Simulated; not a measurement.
# Optical spectrum of KCl (Sylvite), level by level

Aim: to see which settings the spectrum of KCl (Sylvite) depends on, and what each costs.

Method: DFT, PBE, plane-wave PAW, default files, scalar-relativistic, independent-particle optical response without local fields.

### Step 1. The structure

Symmetry: Fm-3m, No. 225, cubic system. The conventional cell has a = 6.293 Å, b = 6.293 Å, c = 6.293 Å, α = 90.00°, β = 90.00°, γ = 90.00°. Nearest to K lie 6 Cl at 3.15 Å. Nearest to Cl lie 6 K at 3.15 Å. Farther neighbours and most contacts between anions are not listed.

### Step 2. Spectrum

With the density converged, the vertical transitions are summed over the zone.

input.yaml reads:

```yaml
crystal:
  lattice:
    - [0.0, 3.14647, 3.14647]
    - [3.14647, 0.0, 3.14647]
    - [3.14647, 3.14647, 0.0]
  atoms:
    - { symbol: K, position: [0.0, 0.0, 0.0] }
    - { symbol: Cl, position: [0.5, 0.5, 0.5] }
kpoints:
  mp_grid: { grid: [6, 6, 6] }
scf:
  occupations: { method: fixed }
hamiltonian:
  xc: pbe
  pseudopotentials: { kind: paw }
output:
  optics:
    e_range: [0, 22]
    de: 0.05
    sigma: 0.1
    nscf_kmesh: { grid: [10, 10, 10] }
    bands: { spectra_wanted_up_to: 22 }
```

Launch:

```sh
$ dft run input.yaml --threads 4 --pin off --max-ram 8192MiB --backend cpu --events-out ev --progress --plain --runs-dir out
```

Numbers of over 12 decimals in the logs are rounded to 6 here.

Output:

```text
[...]
Crystal: 2 atoms, lattice volume = 62.302 Å³
Basis set: ecut = 420 eV, 1243 PW (Γ)
Bands: 12, of which v1, the nominal top of the filled ones, is band 8 counted from 1 (7 counted from 0)
[...]
Space group: Fm-3m (ITA 225), of the structure as read, at distance tolerance 4.0e-5 Å
k-points: 16 of 216
[...]
preconditioner: auto → none  [insulator: Δε(μ)=5.182 eV  Ē_g=15.282 eV  n_scr=14 (ndim 8)  ℏωp=17.6 eV  f_vac=0.081  ε∞_Penn≈2.3]
[...]
SCF 1 converged in 9 iterations: F = -2621.220070 eV  dr2 = 9.86e-13
[...]
SCF converged after 9 iterations
Free energy (F): -2621.220070 eV
[...]
Fermi energy:    0.853514 eV
[...]
(head of the table of spectra)
# eps_inf(xx yy zz) = 2.568317 2.568317 2.568317
# eps_inf_bands = all
# eps_inf_summed_bands(xx yy zz) = 2.559197 2.559197 2.559197
# eps_inf_completed(xx yy zz) = 2.568317 2.568317 2.568317
# k_sum = mesh_cells
# eps2_relative_error = 0.0005
# eps_inf_relative_error = 0.0045
# f_sum_n_eff(xx yy zz) = 12.215613 12.215613 12.215613 of n_electrons = 16.000000
# f_sum_n_eff_momentum_only(xx yy zz) = 15.071514 15.071514 15.071514
# n_bands = 38
# n_bands_set_by = photon_energy
# valid_up_to_ev = 31.138923
# evaluated_top_ev = 64.900000
# all_electron_strengths = true
# band_completion = completed
# lanczos_steps = 4
# wanted_up_to_ev = 22.000000
# change_inside_cells = 0.0000 (estimated)
```

Elapsed: 2.5 s, on 4 threads of AMD EPYC 9R45, shared host; peak memory 0.76 GiB; 8.8 s of CPU time.

Read-outs, printed or worked out from the files:

- electronic dielectric constant ε∞, mean over x, y and z (by symmetry where fewer were run): 2.568
- absorption onset, first axis (α over 10⁴ cm⁻¹, or the direct gap if that lies higher): 5.189 eV
- main peak of Im epsilon, first axis: 10.20 eV
- least direct gap on the mesh: 5.189 eV
- bands summed: 38
- spectra valid up to: 31.14 eV
- program's estimate of the k-sum error in Im epsilon: 0.05 %
- electrons in the f-sum: 12.22

The Im ε, any direction by photon energy; read off at these points:

```tsv
photon energy (eV)	Im ε, any direction
5.00	3.6e-4
5.50	0.389
6.00	0.613
6.50	0.793
7.00	1.85
7.50	2.88
8.00	4.59
8.50	2.40
9.00	1.58
9.50	1.44
10.00	3.96
10.20	4.93
10.50	3.77
11.00	2.87
11.50	1.52
12.00	0.618
12.50	0.867
13.00	0.820
13.50	1.18
14.00	0.694
14.50	0.341
15.00	0.389
15.50	2.21
15.80	2.50
16.00	1.98
16.50	0.876
17.00	0.546
17.50	0.628
18.00	0.843
18.50	1.15
18.75	1.42
19.00	1.15
19.50	0.774
20.00	0.886
20.50	1.82
21.00	2.64
21.50	1.58
22.00	1.17
```

### Step 3. Sum at the mesh points, 10×10×10

How good is the plain sum over mesh points?

Edit input.yaml of step 2 so:

```diff
@@ -21,2 +21,3 @@
     nscf_kmesh: { grid: [10, 10, 10] }
+    kdotp_interpolation: "off"
     bands: { spectra_wanted_up_to: 22 }
```

Output:

```text
[...]
Crystal: 2 atoms, lattice volume = 62.302 Å³
Basis set: ecut = 420 eV, 1243 PW (Γ)
Bands: 12, of which v1, the nominal top of the filled ones, is band 8 counted from 1 (7 counted from 0)
[...]
k-points: 16 of 216
[...]
SCF 1 converged in 9 iterations: F = -2621.220070 eV  dr2 = 9.86e-13
[...]
SCF converged after 9 iterations
Free energy (F): -2621.220070 eV
[...]
Fermi energy:    0.853514 eV
[...]
(head of the table of spectra)
# eps_inf(xx yy zz) = 2.568443 2.568443 2.568443
# eps_inf_bands = all
# eps_inf_summed_bands(xx yy zz) = 2.559436 2.559436 2.559436
# eps_inf_completed(xx yy zz) = 2.568443 2.568443 2.568443
# k_sum = mesh_points (output.optics.kdotp_interpolation: off)
# eps_inf_relative_error = 0.0030
# f_sum_n_eff(xx yy zz) = 12.216580 12.216580 12.216580 of n_electrons = 16.000000
# f_sum_n_eff_momentum_only(xx yy zz) = 15.070418 15.070418 15.070418
# n_bands = 38
# n_bands_set_by = photon_energy
# valid_up_to_ev = 31.244764
# evaluated_top_ev = 64.900000
# all_electron_strengths = true
# band_completion = completed
# lanczos_steps = 5
# wanted_up_to_ev = 22.000000
```

It took 1.4 s on 4 threads; peak memory 0.43 GiB; 4.5 s of CPU time.

This step gave:

| Property | Result |
| --- | --- |
| centre of weight of the strongest loss peak in the window | 11.91 eV |
| spectra valid up to | 31.24 eV |

The sum runs over mesh points 0.17 Å⁻¹ apart with no interpolation, so peaks are partly noise of the mesh and static values carry its error.

The Im ε has structure finer than the step of the table below, so its rows give means over 1 eV, whole bins alone (the curve runs from 0 to 22 eV). Peaks (eV: height): base run 8.0: 4.59, 10.2: 4.93, 13.4: 1.21, 15.8: 2.50, 18.8: 1.42, 20.9: 2.70; sum at the mesh points, 10×10×10 7.5: 4.15, 8.0: 6.30, 8.6: 3.18, 9.0: 2.26, 10.2: 5.71, 15.8: 2.89, 20.9: 2.87.

The runs together. Table of Im ε by photon energy; means over each step:

```tsv
photon energy (eV)	base run	sum at the mesh points, 10×10×10
4	0	0
5	0.0840	0.0902
6	0.607	0.544
7	1.78	1.90
8	3.46	3.39
9	1.79	1.78
10	3.39	3.42
11	2.82	2.79
12	0.864	0.881
13	0.947	0.925
14	0.749	0.770
15	0.989	0.989
16	1.69	1.69
17	0.645	0.663
18	0.850	0.848
19	1.10	1.09
20	1.05	1.05
21	2.25	2.26
```

ε∞ stays at 2.57 and the least direct gap stays at 5.19 eV, in 55 % of the base run's time.

### Step 4. Norm-conserving files

Against step 2, at the same geometry, the potentials and the cutoff change.

Another family of potentials for the same physics.

This step: DFT, PBE, plane waves, norm-conserving files, scalar-relativistic, independent-particle optical response without local fields.

Edit input.yaml of step 3 so:

```diff
@@ -14,3 +14,3 @@
   xc: pbe
-  pseudopotentials: { kind: paw }
+  pseudopotentials: { kind: nc }
 output:
@@ -21,3 +21,2 @@
     nscf_kmesh: { grid: [10, 10, 10] }
-    kdotp_interpolation: "off"
     bands: { spectra_wanted_up_to: 22 }
```

The cutoff isn't typed and follows the default for these files.

Output:

```text
[...]
Crystal: 2 atoms, lattice volume = 62.302 Å³
Basis set: ecut = 850 eV, 3479 PW (Γ)
Bands: 12, of which v1, the nominal top of the filled ones, is band 8 counted from 1 (7 counted from 0)
[...]
k-points: 16 of 216
[...]
SCF 1 converged in 7 iterations: F = -1219.253239 eV  dr2 = 2.09e-8
[...]
SCF converged after 7 iterations
Free energy (F): -1219.253239 eV
[...]
Fermi energy:    0.911386 eV
[...]
(head of the table of spectra)
# eps_inf(xx yy zz) = 2.578403 2.578403 2.578403
# eps_inf_bands = all
# eps_inf_summed_bands(xx yy zz) = 2.571760 2.571760 2.571760
# eps_inf_completed(xx yy zz) = 2.578403 2.578403 2.578403
# k_sum = mesh_cells
# eps2_relative_error = 0.0005
# eps_inf_relative_error = 0.0043
# f_sum_n_eff(xx yy zz) = 12.455676 12.455676 12.455676 of n_electrons = 16.000000
# f_sum_n_eff_momentum_only(xx yy zz) = 18.098464 18.098464 18.098464
# n_bands = 38
# n_bands_set_by = photon_energy
# valid_up_to_ev = 31.139837
# evaluated_top_ev = 64.850000
# band_completion = completed
# lanczos_steps = 5
# wanted_up_to_ev = 22.000000
# change_inside_cells = 0.0000 (estimated)
```

Wall time 3.5 s (4 threads); peak memory 0.93 GiB.

Read-outs, printed or worked out from the files:

- electronic dielectric constant ε∞, mean over x, y and z (by symmetry where fewer were run): 2.578
- absorption onset, first axis (α over 10⁴ cm⁻¹, or the direct gap if that lies higher): 5.190 eV
- least direct gap on the mesh: 5.190 eV
- spectra valid up to: 31.14 eV
- electrons in the f-sum: 12.46

The runs together. Im ε against photon energy; read off at these points:

```tsv
photon energy (eV)	base run	norm-conserving files
5.00	3.6e-4	3.5e-4
5.50	0.389	0.387
6.00	0.613	0.610
6.50	0.793	0.789
7.00	1.85	1.84
7.50	2.88	2.87
8.00	4.59	4.58
8.50	2.40	2.40
9.00	1.58	1.58
9.50	1.44	1.44
10.00	3.96	3.96
10.20	4.93	4.95
10.50	3.77	3.78
11.00	2.87	2.89
11.50	1.52	1.53
12.00	0.618	0.624
12.50	0.867	0.874
13.00	0.820	0.829
13.50	1.18	1.20
14.00	0.694	0.704
14.50	0.341	0.347
15.00	0.389	0.382
15.50	2.21	2.26
15.80	2.50	2.55
16.00	1.98	2.03
16.50	0.876	0.892
17.00	0.546	0.556
17.50	0.628	0.636
18.00	0.843	0.855
18.50	1.15	1.17
18.75	1.42	1.46
19.00	1.15	1.18
19.50	0.774	0.792
20.00	0.886	0.902
20.50	1.82	1.86
21.00	2.64	2.71
21.50	1.58	1.63
22.00	1.17	1.21
```

ε∞ goes from 2.57 to 2.58, the least direct gap stays at 5.19 eV, the onset stays at 5.19 eV and the main peak stays at 10.2 eV, at 1.4 times the base run's time.

### Step 5. Runs side by side

Times are for 4 threads of AMD EPYC 9R45, shared host. The runs compared:

```tsv
no.	run	electronic dielectric constant ε∞, mean over x, y and z (by symmetry where fewer were run)	least direct gap on the mesh (eV)	time	memory (GiB)
1	spectrum	2.568	5.189	2.5 s	0.76
2	sum at the mesh points, 10×10×10 (k not converged)	2.568	5.189	1.4 s	0.43
3	norm-conserving files	2.578	5.190	3.5 s	0.93
```

### Step 6. Outcome

```yaml
electronic_dielectric_constant_eps_infinity_mean_over_x_y_and_z_by_symmetry_where_fewer_were_run_independent_particles: 2.57
absorption_onset_first_axis_alpha_over_1e4_cm_minus1_or_the_direct_gap_if_that_lies_higher: 5.19 eV
main_peak_of_im_epsilon_first_axis: 10.2 eV
```

What this shows: ε∞ changes by under 1 % in “norm-conserving files” and “sum at the mesh points, 10×10×10”. Absorption passes 10⁴ cm⁻¹ from the direct gap on, 5.19 eV, in the ultraviolet, so the visible is passed. Excitons and phonon-assisted transitions are missing, and so are local fields; PBE gaps are as a rule too small, which pulls the onset down and ε∞ up. In the base run ε includes the program's bounded estimate of what the bands above those summed add.

[Logs are printed without paths, hosts, clocks, repeated set-up lines and the standing remarks that a program may print on its own settings, such as how far it seeks lower states.]

[Hosts, paths, dates, database ids (printed as entryN), source tags and the programs' standing remarks are cut or masked in the printed files.]
